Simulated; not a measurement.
# Os (P6_3/mmc) as a conductor: channels at the Fermi level, part 2 of 3

Is Os (P6_3/mmc) a good ballistic conductor?

unnamed code; plane-wave DFT, PBE, PAW files; ballistic transport by layer matching (Landauer), zero bias.

So far, lead conductance per cell (G₀): step 3 (current along the normal of (001)) 1.19.

### Step 4. Current along the normal of (100)

The cell is set up so that its first two vectors span the (100) plane. A perfect crystal passes every channel, so the count of right-moving states at the Fermi level is the result.

System of this step: Os. Symmetry: P6_3/mmc, No. 194, hexagonal system. Conventional cell: a = 2.734 Å, b = 2.734 Å, c = 4.320 Å, α = 90.00°, β = 90.00°, γ = 120.00°. Nearest to Os lie 12 Os at 2.68 to 2.73 Å. built on the (1 0 0) plane.

Contents of input.yaml:

```yaml
crystal:
  lattice:
    - [2.7341, 0.0, 0.0]
    - [0.0, 4.3197, 0.0]
    - [0.0, 0.0, 4.735600113]
  atoms:
    - { symbol: Os, position: [0.5, 0.75, 0.1666666667] }
    - { symbol: Os, position: [0.0, 0.25, 0.3333333333] }
    - { symbol: Os, position: [0.0, 0.75, 0.6666666667] }
    - { symbol: Os, position: [0.5, 0.25, 0.8333333333] }
hamiltonian:
  xc: pbe
scf:
  occupations: { method: fermi_dirac, width: 0.1 }
kpoints:
  mp_grid: { grid: [14, 9, 9] }
output:
  transmission:
    leads: [[0, 0]]
    kmesh: [30, 20]
    e_range: [-0.27, 0.27]
    de: 0.036
```

The run is started by

```console
dft run input.yaml --threads 4 --pin off --max-ram 14336MiB --backend cpu --events-out ev --progress --plain --runs-dir out
```

Numbers of over 12 decimals in the logs are rounded to 6 here.

Log:

```text
[...]
Crystal: 4 atoms, lattice volume = 55.930 Å³
Basis set: ecut = 420 eV, 1093 PW (Γ)
Bands: 39, of which v1, the nominal top of the filled ones, is band 32 counted from 1 (31 counted from 0)
Symmetry: 16 space group operations
[...]
k-points: 200 of 1134
[...]
SCF iter   1: F=—  HF=-45538.189052 eV  |F-HF|=—  |Δ(HF+E_count)|=         —  Δρ=9.32e-3  dr2=1.68e-2  ethr=1.77e-3  ⟨swp⟩=5.3  Hψ=26277  notcnv=0  defer=1
[...]
SCF iter   6: F=-45538.198208 eV  HF=-45538.198208 eV  |F-HF|=1.22e-9  |Δ(HF+E_count)|=   2.93e-8  Δρ=3.10e-6  dr2=4.20e-9  ethr=1.56e-10  ⟨swp⟩=2.0  Hψ=15079  notcnv=0
SCF 1 converged in 6 iterations: F = -45538.198208 eV  dr2 = 4.20e-9
[...]
transmission: 180 of 1760 steps passed
transmission: 360 of 1760 steps passed
[...]
transmission: 1760 of 1760 steps passed
SCF converged after 6 iterations
Free energy (F): -45538.198208 eV
[...]
Internal energy: -45538.116014 eV  (E = F + TS)
E sigma→0 (E₀):  -45538.157111 eV
Entropy (-TS):   -0.082195 eV (-20.549 meV/atom)
Fermi energy:    26.044452 eV
[...]
--- Band table (eV; the first three rows and the last of 200) ---
  k-point 0: bands = [... 28 lower, 23.8153, 24.1547, 24.4695, 24.4696, 26.0439, 27.7300, 27.7301, 28.0950, ... 3 higher]
  k-point 1: bands = [... 28 lower, 23.9181, 24.0720, 24.3168, 24.3783, 25.4446, 27.7949, 27.8720, 28.4003, ... 3 higher]
  k-point 2: bands = [... 28 lower, 23.7867, 23.8760, 24.1371, 24.2223, 24.8091, 27.2574, 27.7589, 27.9036, ... 3 higher]
  k-point 199: bands = [... 28 lower, 25.3394, 25.3394, 26.3364, 26.3364, 28.3399, 28.3399, 28.4067, 28.4067, ... 3 higher]
--- Transmission ---
  basis      : 107 plane waves across, 10 finite elements along
  points     : 176, standing for a mesh of 30 x 20
[...]
crystal 0  : Os4, at the sites [0, 0], period 4.7356 Å: whole cells are its period
[...]
filled         : 10.0 meV under the level at which it is neutral
    channels       : 1.738333e0 a spin
[...]
slowest decay  : 0.0248 /Å at (0.4667, 0.1500)
```

Run time: 5.5 min. Hardware: 4 threads of Arm Neoverse V1, shared host; peak memory 0.55 GiB.

This step gave:

- free energy: -45538.1982 eV
- energy at zero smearing: -45538.1571 eV
- Fermi energy: 26.04 eV
- cell area: 11.81 Å²
- ballistic conductance of the lead: 1.13e15 S/m²
- estimated errors of the lead's conductance: 0, 4.7, 0 % (band edges, k-mesh, distance from neutral)
- lead conductance per cell: 1.727 G₀

Per spin. Table of open channels, zone mean, lead by energy, zero at the Fermi level:

```csv
energy (eV),"open channels, zone mean, lead"
-0.270,1.68
-0.234,1.68
-0.198,1.71
-0.162,1.74
-0.126,1.76
-0.090,1.74
-0.054,1.72
-0.018,1.73
0.018,1.74
0.054,1.72
0.090,1.72
0.126,1.70
0.162,1.78
0.198,1.77
0.234,1.76
0.270,1.76
```

Open channels over k1 and k2. At -0.0180 eV from the Fermi level (the log's summary may quote the solved energy on the other side of it).

Values, 12 rows by 16 columns, each cell a mean:
```
2.00 1.20 0.00 0.00 0.00 0.00 0.28 1.00 1.00 0.76 0.05 0.00 0.00 0.00 0.13 2.00
3.60 2.80 0.56 0.13 0.83 1.28 1.92 2.75 3.40 2.09 1.63 1.15 0.37 0.27 1.25 3.60
2.52 1.88 1.40 1.19 2.57 3.00 3.00 3.21 3.72 3.03 3.00 2.89 1.99 1.13 1.45 2.20
0.00 0.93 1.00 2.07 3.00 3.00 3.00 3.00 3.00 3.00 3.00 3.00 2.80 1.33 1.00 0.47
0.00 0.93 1.07 2.11 3.00 3.00 3.00 3.00 3.00 3.00 3.00 3.00 2.80 1.44 1.00 0.47
0.00 0.93 1.33 2.27 3.00 3.00 3.00 3.00 3.32 3.00 3.00 3.00 2.80 1.87 1.00 0.47
0.00 0.93 1.20 2.19 3.00 3.00 3.00 3.00 3.00 3.00 3.00 3.00 2.80 1.65 1.00 0.47
0.00 0.93 1.00 2.07 3.00 3.00 3.00 3.00 3.00 3.00 3.00 3.00 2.80 1.33 1.00 0.47
0.92 0.97 1.00 1.75 3.00 3.00 3.00 3.00 3.32 3.00 3.00 3.00 2.68 1.13 1.00 0.79
4.00 3.20 1.31 0.40 1.45 2.25 2.60 3.35 4.00 2.69 2.47 2.04 0.75 0.80 1.81 4.00
2.40 1.60 0.05 0.00 0.15 0.23 0.77 1.41 1.60 1.15 0.41 0.20 0.05 0.00 0.37 2.40
0.80 0.48 0.00 0.00 0.00 0.00 0.03 0.40 0.40 0.24 0.00 0.00 0.00 0.00 0.05 0.80
```
Columns: k1 (b1) from -0.5 to 0.467; rows upwards: k2 (b2) from -0.5 to 0.45.

K parallel (0, 0); listed up to 1.5 Å⁻¹. Table of Im kz of the slowest decaying states by energy, zero at the Fermi level:

```csv
energy (eV),decay 1 (Å⁻¹),decay 2 (Å⁻¹),decay 3 (Å⁻¹),decay 4 (Å⁻¹)
-0.270,0.421,0.422,0.577,0.579
-0.234,0.424,0.424,0.579,0.586
-0.198,0.426,0.427,0.581,0.592
-0.162,0.427,0.430,0.583,0.599
-0.126,0.429,0.432,0.585,0.605
-0.090,0.430,0.435,0.587,0.611
-0.054,0.432,0.437,0.589,0.617
-0.018,0.433,0.440,0.591,0.623
0.018,0.0208,0.434,0.442,0.593
0.054,0.0350,0.434,0.445,0.595
0.090,0.0444,0.435,0.447,0.597
0.126,0.0517,0.435,0.449,0.599
0.162,0.0578,0.435,0.451,0.600
0.198,0.0629,0.435,0.454,0.602
0.234,0.0674,0.435,0.456,0.604
0.270,0.0713,0.435,0.458,0.605
```

The ballistic conductance of the lead is 1.1e15 S/m², 20 % under the 1.4e15 S/m² of the last finished run.

### Step 5. Current along the normal of (102)

The cell is set up so that its first two vectors span the (102) plane. A perfect crystal passes every channel, so the count of right-moving states at the Fermi level is the result.

This run holds the same structure in another cell (a 2.734 → 6.410 Å, b 4.320 → 2.734 Å, c 4.736 → 4.320 Å, β 90.0 → 47.6°).

Contents of input.yaml:

```yaml
crystal:
  lattice:
    - [6.4098140784, 0.0, 0.0]
    - [0.0, 2.7341, 0.0]
    - [2.911130941, 0.0, 3.1914142216]
  atoms:
    - { symbol: Os, position: [0.6666666667, 0.0, 0.0833333333] }
    - { symbol: Os, position: [0.8333333333, 0.5, 0.4166666667] }
    - { symbol: Os, position: [0.1666666667, 0.5, 0.5833333333] }
    - { symbol: Os, position: [0.3333333333, 0.0, 0.9166666667] }
hamiltonian:
  xc: pbe
scf:
  occupations: { method: fermi_dirac, width: 0.1 }
kpoints:
  mp_grid: { grid: [9, 14, 12] }
output:
  transmission:
    leads: [[0, 0]]
    kmesh: [18, 30]
    e_range: [-0.27, 0.27]
    de: 0.036
```

Log:

```text
Warning: crystal.symmetry: narrowed to the stabiliser of the k-point mesh — unitary ops 16 → 8; excluded 8 operations that carry a point of the 9×14×12 mesh (shift [0, 0, 0]) off the mesh (the run samples exactly the mesh kpoints.mp_grid names, as under crystal.symmetry.detect: false, and its converged state has the mesh's symmetry, not the crystal's; ε∞, the Born charges and the force constants of a linear response (`dielectric:` by the response, `phonons.method: dfpt`) are averaged over those of the crystal's operations that the state keeps within a tolerance, where `mesh_tensors`, `unaveraged_element` or `gamma_mean_max_change_ev_ang2` stands beside them; [rest of the remark cut]
[...]
Crystal: 4 atoms, lattice volume = 55.930 Å³
Basis set: ecut = 420 eV, 1093 PW (Γ)
Bands: 39, of which v1, the nominal top of the filled ones, is band 32 counted from 1 (31 counted from 0)
Symmetry: 8 space group operations
k-points: 440 of 1512
[...]
SCF iter   1: F=—  HF=-45538.189815 eV  |F-HF|=—  |Δ(HF+E_count)|=         —  Δρ=9.33e-3  dr2=1.70e-2  ethr=1.77e-3  ⟨swp⟩=5.3  Hψ=57644  notcnv=0
[...]
SCF iter   6: F=-45538.198932 eV  HF=-45538.198932 eV  |F-HF|=1.19e-9  |Δ(HF+E_count)|=   2.82e-8  Δρ=3.11e-6  dr2=4.19e-9  ethr=1.56e-10  ⟨swp⟩=2.1  Hψ=33302  notcnv=0
SCF 1 converged in 6 iterations: F = -45538.198932 eV  dr2 = 4.19e-9
[...]
transmission: 128 of 1280 steps passed
transmission: 256 of 1280 steps passed
[...]
transmission: 1280 of 1280 steps passed
SCF converged after 6 iterations
Free energy (F): -45538.198932 eV
[...]
Internal energy: -45538.118898 eV  (E = F + TS)
E sigma→0 (E₀):  -45538.158915 eV
Entropy (-TS):   -0.080034 eV (-20.009 meV/atom)
Fermi energy:    26.054100 eV
[...]
--- Band table (eV; the first three rows and the last of 440) ---
  k-point 0: bands = [... 28 lower, 23.8148, 24.1544, 24.4687, 24.4689, 26.0437, 27.7289, 27.7292, 28.0941, ... 3 higher]
  k-point 1: bands = [... 28 lower, 24.0660, 24.1931, 24.5460, 24.5610, 25.4442, 27.7777, 27.9559, 28.1517, ... 3 higher]
  k-point 2: bands = [... 28 lower, 23.8528, 24.4896, 24.7722, 24.8326, 24.9816, 27.5414, 27.7196, 27.8639, ... 3 higher]
  k-point 439: bands = [... 28 lower, 24.2477, 24.2477, 28.0679, 28.0679, 28.5962, 28.5962, 28.6492, 28.6492, ... 3 higher]
--- Transmission ---
  basis      : 157 plane waves across, 8 finite elements along
  points     : 160, standing for a mesh of 18 x 30
[...]
crystal 0  : Os4, at the sites [0, 0], period 3.1914 Å: whole cells are its period
[...]
filled         : 2.2 meV under the level at which it is neutral
    channels       : 3.335185e0 a spin
[...]
```

It took 11 min on 4 threads; peak memory 0.84 GiB; 28 min of CPU time.

This step gave:

* free energy: -45538.1989 eV
* energy at zero smearing: -45538.1589 eV
* Fermi energy: 26.05 eV
* cell area: 17.53 Å²
* ballistic conductance of the lead: 1.47e15 S/m²
* estimated errors of the lead's conductance: 0, 2, 0 % (band edges, k-mesh, distance from neutral)
* lead conductance per cell: 3.315 G₀

Per spin. The open channels, zone mean, lead by energy, zero at the Fermi level:

```csv
energy (eV),"open channels, zone mean, lead"
-0.270,3.34
-0.234,3.33
-0.198,3.34
-0.162,3.34
-0.126,3.32
-0.090,3.30
-0.054,3.32
-0.018,3.30
0.018,3.34
0.054,3.32
0.090,3.31
0.126,3.30
0.162,3.34
0.198,3.36
0.234,3.39
0.270,3.35
```

Open channels over k1 and k2. At -0.0180 eV from the Fermi level (the log's summary may quote the solved energy on the other side of it).

Values, 12 rows by 16 columns, each cell a mean:
```
2.00 2.00 2.00 2.18 2.84 3.47 3.29 2.84 2.62 2.89 3.33 3.42 2.76 2.13 2.00 2.00
2.00 2.00 2.00 2.00 2.00 2.27 2.40 2.40 2.58 2.40 2.40 2.22 2.00 2.00 2.00 2.00
4.38 3.98 3.13 3.00 3.00 3.00 2.69 2.60 2.60 2.60 2.73 3.00 3.00 3.00 3.16 4.09
5.89 4.87 4.07 3.22 3.00 3.00 3.00 3.00 3.00 3.00 3.00 3.00 3.00 3.27 4.18 4.93
5.96 5.47 4.87 4.24 3.47 3.07 3.00 3.00 3.00 3.00 3.00 3.09 3.53 4.33 4.91 5.53
6.76 6.36 6.07 5.80 5.24 3.87 3.09 3.00 3.36 3.00 3.13 4.02 5.36 5.80 6.11 6.38
6.00 5.87 5.40 5.31 4.64 3.40 3.00 3.00 3.00 3.00 3.00 3.53 4.76 5.33 5.40 5.93
5.91 5.16 4.73 3.76 3.09 3.00 3.00 3.00 3.00 3.00 3.00 3.00 3.11 3.87 4.82 5.18
5.89 4.73 3.53 3.00 3.00 3.00 3.00 3.00 3.00 3.00 3.00 3.00 3.00 3.00 3.62 4.87
2.82 2.91 2.60 2.60 2.60 2.87 2.69 2.60 2.24 2.60 2.73 2.82 2.60 2.60 2.60 2.96
2.00 2.00 2.00 2.00 2.11 2.33 2.24 2.38 2.93 2.36 2.27 2.31 2.09 2.00 2.00 2.00
2.00 2.00 2.00 2.53 3.53 3.93 3.84 2.56 2.22 2.71 3.87 3.91 3.47 2.40 2.00 2.00
```
Columns: k1 (b1) from -0.5 to 0.444; rows upwards: k2 (b2) from -0.5 to 0.467.

K parallel (0, 0); listed up to 1.5 Å⁻¹. The Im kz of the slowest decaying states by energy, zero at the Fermi level:

```csv
energy (eV),decay 1 (Å⁻¹),decay 2 (Å⁻¹),decay 3 (Å⁻¹),decay 4 (Å⁻¹)
-0.270,0.271,0.299,0.326,0.530
-0.234,0.277,0.296,0.323,0.529
-0.198,0.282,0.293,0.319,0.528
-0.162,0.288,0.290,0.314,0.527
-0.126,0.286,0.294,0.310,0.526
-0.090,0.282,0.300,0.305,0.524
-0.054,0.278,0.301,0.306,0.523
-0.018,0.273,0.296,0.311,0.521
0.018,0.0301,0.268,0.290,0.317
0.054,0.0448,0.263,0.285,0.322
0.090,0.0553,0.257,0.280,0.328
0.126,0.0637,0.251,0.274,0.333
0.162,0.0708,0.245,0.269,0.338
0.198,0.0770,0.238,0.263,0.344
0.234,0.0825,0.231,0.257,0.348
0.270,0.0873,0.223,0.251,0.353
```

The ballistic conductance of the lead is 1.5e15 S/m², 29 % over the 1.1e15 S/m² of the last finished run.

### Step 6. Figures of merit

This step: plane-wave DFT, PBE, PAW files; ballistic transport by layer matching (Landauer), zero bias; Drude sums at 300 K from the states by energy.

This step gave:

| Property | Result |
| --- | --- |
| neutral level | -0.01136 eV from the run's Fermi level |
| DOS at the Fermi level | 1.192 states/eV a cell |
| DOS at the Fermi level per atom | 0.5960 states/eV an atom |
| plasma energies | 8.022, 8.022, 9.434 eV |
| r.m.s. Fermi speed | 807137 m/s |
| resistivity × relaxation time, principal values | 5.50e-22, 7.60e-22, 7.60e-22 Ω m s |
| resistivity × relaxation time | 6.74e-22 Ω m s |

Conductivity over relaxation time, 300 K, Cartesian axes of the cell (S/(m s)):

```
1315270000000000065536                  -8210                      0
                 -8210 1315270000000000065536                      0
                     0                      0 1818809999999999934464
```

The density of states, thermal kernel of 300 K by energy, zero at the neutral level; read off at these points:

energy (eV), density of states, thermal kernel of 300 K (states/eV a cell) and a bar from the least value:
```
    -1.50       1.86 ######################
    -1.40       1.63 ###############
    -1.30       1.53 ###########
    -1.20       1.52 ###########
    -1.10       1.49 ##########
    -1.00       1.42 ########
    -0.90       1.38 ######
    -0.80       1.34 #####
    -0.65       1.29 ####
    -0.55       1.27 ###
    -0.45       1.25 ##
    -0.35       1.23 ##
    -0.25       1.22 #
    -0.15       1.21 #
    -0.05       1.20 
     0.00       1.19 
     0.05       1.19 
     0.15       1.19 
     0.25       1.19 
     0.35       1.20 
     0.45       1.21 #
     0.55       1.23 #
     0.65       1.25 ##
     0.80       1.31 ####
     0.90       1.43 ########
     1.00       1.59 #############
     1.10       1.74 ##################
     1.20       1.88 #######################
     1.30       2.02 ###########################
     1.40       2.06 #############################
     1.50       2.10 ##############################
```

Table of squared plasma energy by chemical potential, zero at the neutral level:

```csv
chemical potential (eV),xx = yy (eV²),zz (eV²)
-1.50,54.8,82.4
-1.40,53.1,83.1
-1.35,52.6,83.2
-1.25,52.6,83.1
-1.20,52.7,83.1
-1.10,53.3,84.3
-1.00,54.0,86.8
-0.95,54.3,87.5
-0.85,55.3,89.5
-0.75,56.4,93.6
-0.70,56.9,95.0
-0.60,57.5,95.0
-0.55,57.9,94.7
-0.45,58.7,93.8
-0.35,59.7,92.7
-0.30,60.2,92.2
-0.20,61.4,91.1
-0.10,62.8,90.0
-0.05,63.6,89.5
0.00,64.4,89.0
0.05,65.2,88.5
0.10,66.0,88.1
0.20,67.8,87.3
0.30,69.6,86.7
0.35,70.5,86.4
0.45,72.1,86.3
0.55,73.5,86.9
0.60,74.2,87.5
0.70,75.5,88.1
0.75,76.2,88.4
0.85,77.5,89.0
0.95,78.5,87.3
1.00,79.1,88.4
1.10,80.7,97.2
1.20,82.2,108
1.25,82.7,112
1.35,82.9,117
1.40,82.7,120
1.50,81.9,123
```

The last column is rho x lambda for a spherical Fermi surface alone. Sharvin, by row:

```csv
run,G per area (S/m²),0.75 / (G per area) (Ω m²)
hkl001,1.42e15,5.27e-16
hkl100,1.13e15,6.62e-16
hkl102,1.47e15,5.12e-16
```

### Step 7. Transmission mesh of span 20 Å

This rung of the mesh ladder takes 10×10 points.

This step: plane-wave DFT, PBE, PAW files; ballistic transport by layer matching (Landauer), zero bias.

System of this step: Os. It takes space group P6_3/mmc (No. 194, hexagonal). The conventional cell has a = 2.734 Å, b = 2.734 Å, c = 4.320 Å, α = 90.00°, β = 90.00°, γ = 120.00°. Nearest to Os lie 12 Os at 2.68 to 2.73 Å. built on the (0 0 1) plane.

Contents of input.yaml:

```yaml
crystal:
  lattice:
    - [2.7341, 0.0, 0.0]
    - [-1.36705, 2.3678000565, 0.0]
    - [0.0, 0.0, 4.3197]
  atoms:
    - { symbol: Os, position: [0.6666666667, 0.3333333333, 0.25] }
    - { symbol: Os, position: [0.3333333333, 0.6666666667, 0.75] }
hamiltonian:
  xc: pbe
scf:
  occupations: { method: fermi_dirac, width: 0.1 }
kpoints:
  mp_grid: { grid: [17, 17, 9] }
output:
  transmission:
    leads: [[0, 0]]
    kmesh: [10, 10]
    e_range: [-0.27, 0.27]
    de: 0.036
```

Log:

```text
[...]
Crystal: 2 atoms, lattice volume = 27.965 Å³
Basis set: ecut = 420 eV, 537 PW (Γ)
Bands: 20, of which v1, the nominal top of the filled ones, is band 16 counted from 1 (15 counted from 0)
Symmetry: 24 space group operations
[...]
k-points: 165 of 2601
[...]
SCF iter   1: F=—  HF=-22769.094749 eV  |F-HF|=—  |Δ(HF+E_count)|=         —  Δρ=9.37e-3  dr2=8.66e-3  ethr=1.77e-3  ⟨swp⟩=4.7  Hψ=12837  notcnv=0
[...]
SCF iter   6: F=-22769.099304 eV  HF=-22769.099304 eV  |F-HF|=1.16e-10  |Δ(HF+E_count)|=  5.28e-10  Δρ=1.34e-6  dr2=2.50e-10  ethr=1.68e-11  ⟨swp⟩=1.0  Hψ=9307  notcnv=0
SCF 1 converged in 6 iterations: F = -22769.099304 eV  dr2 = 2.50e-10
[...]
transmission: 12 of 84 steps passed
transmission: 18 of 84 steps passed
[...]
transmission: 84 of 84 steps passed
SCF converged after 6 iterations
Free energy (F): -22769.099304 eV
[...]
Internal energy: -22769.059197 eV  (E = F + TS)
E sigma→0 (E₀):  -22769.079251 eV
Entropy (-TS):   -0.040107 eV (-20.053 meV/atom)
Fermi energy:    26.055005 eV
[...]
--- Band table (eV; the first three rows and the last of 165) ---
  k-point 0: bands = [... 12 lower, 23.2268, 23.8133, 23.8133, 24.4689, 24.4689, 26.0445, 27.7291, 27.7291]
  k-point 1: bands = [... 12 lower, 23.1362, 23.7115, 23.7115, 24.7038, 24.7038, 25.5411, 27.7505, 27.7505]
  k-point 2: bands = [... 12 lower, 22.8967, 23.4562, 23.4562, 24.4235, 25.2575, 25.2575, 27.7476, 27.7476]
  k-point 164: bands = [... 12 lower, 22.5571, 22.6109, 24.5472, 24.9136, 27.6560, 27.7742, 33.6587, 33.9857]
--- Transmission ---
  basis      : 55 plane waves across, 6 finite elements along
  points     : 14, standing for a mesh of 10 x 10
[...]
crystal 0  : Os2, at the sites [0, 0], period 4.3197 Å: whole cells are its period
[...]
filled         : 57.6 meV under the level at which it is neutral
    channels       : 1.190000e0 a spin
[...]
slowest decay  : 0.1358 /Å at (0.2000, 0.2000)
```

It took 3.5 s on 4 threads; peak memory 0.35 GiB.

The run finished with changed settings (output.transmission.kmesh = [10, 10]); it serves as a test.

### Step 8. Transmission mesh of span 40 Å

This rung of the mesh ladder takes 18×18 points.

input.yaml: that of step 7 with these lines changed.

```diff
@@ -17,3 +17,3 @@
     leads: [[0, 0]]
-    kmesh: [10, 10]
+    kmesh: [18, 18]
     e_range: [-0.27, 0.27]
```

Log:

```text
[...]
Crystal: 2 atoms, lattice volume = 27.965 Å³
Basis set: ecut = 420 eV, 537 PW (Γ)
Bands: 20, of which v1, the nominal top of the filled ones, is band 16 counted from 1 (15 counted from 0)
Symmetry: 24 space group operations
[...]
k-points: 165 of 2601
[...]
SCF iter   1: F=—  HF=-22769.094749 eV  |F-HF|=—  |Δ(HF+E_count)|=         —  Δρ=9.37e-3  dr2=8.66e-3  ethr=1.77e-3  ⟨swp⟩=4.7  Hψ=12837  notcnv=0
[...]
SCF iter   6: F=-22769.099304 eV  HF=-22769.099304 eV  |F-HF|=1.16e-10  |Δ(HF+E_count)|=  5.28e-10  Δρ=1.34e-6  dr2=2.50e-10  ethr=1.68e-11  ⟨swp⟩=1.0  Hψ=9307  notcnv=0
SCF 1 converged in 6 iterations: F = -22769.099304 eV  dr2 = 2.50e-10
[...]
transmission: 24 of 222 steps passed
transmission: 48 of 222 steps passed
[...]
transmission: 222 of 222 steps passed
SCF converged after 6 iterations
Free energy (F): -22769.099304 eV
[...]
Internal energy: -22769.059197 eV  (E = F + TS)
E sigma→0 (E₀):  -22769.079251 eV
Entropy (-TS):   -0.040107 eV (-20.053 meV/atom)
Fermi energy:    26.055005 eV
[...]
--- Band table (eV; the first three rows and the last of 165) ---
  k-point 0: bands = [... 12 lower, 23.2268, 23.8133, 23.8133, 24.4689, 24.4689, 26.0445, 27.7291, 27.7291]
  k-point 1: bands = [... 12 lower, 23.1362, 23.7115, 23.7115, 24.7038, 24.7038, 25.5411, 27.7505, 27.7505]
  k-point 2: bands = [... 12 lower, 22.8967, 23.4562, 23.4562, 24.4235, 25.2575, 25.2575, 27.7476, 27.7476]
  k-point 164: bands = [... 12 lower, 22.5571, 22.6109, 24.5472, 24.9136, 27.6560, 27.7742, 33.6587, 33.9857]
--- Transmission ---
  basis      : 55 plane waves across, 6 finite elements along
  points     : 37, standing for a mesh of 18 x 18
[...]
crystal 0  : Os2, at the sites [0, 0], period 4.3197 Å: whole cells are its period
[...]
filled         : 25.6 meV over the level at which it is neutral
    channels       : 1.225309e0 a spin
[...]
slowest decay  : 0.0800 /Å at (0.2778, 0.0556)
```

Elapsed: 7.4 s, on 4 threads; peak memory 0.35 GiB.

The run finished with changed settings (output.transmission.kmesh = [18, 18]); it serves as a test.

(Continued in part 3 of 3.)

[Logs are printed without paths, hosts, clocks, repeated set-up lines and the standing remarks that a program may print on its own settings, such as how far it seeks lower states.]

[Hosts, paths, dates, database ids (printed as entryN), source tags and the programs' standing remarks are cut or masked in the printed files.]
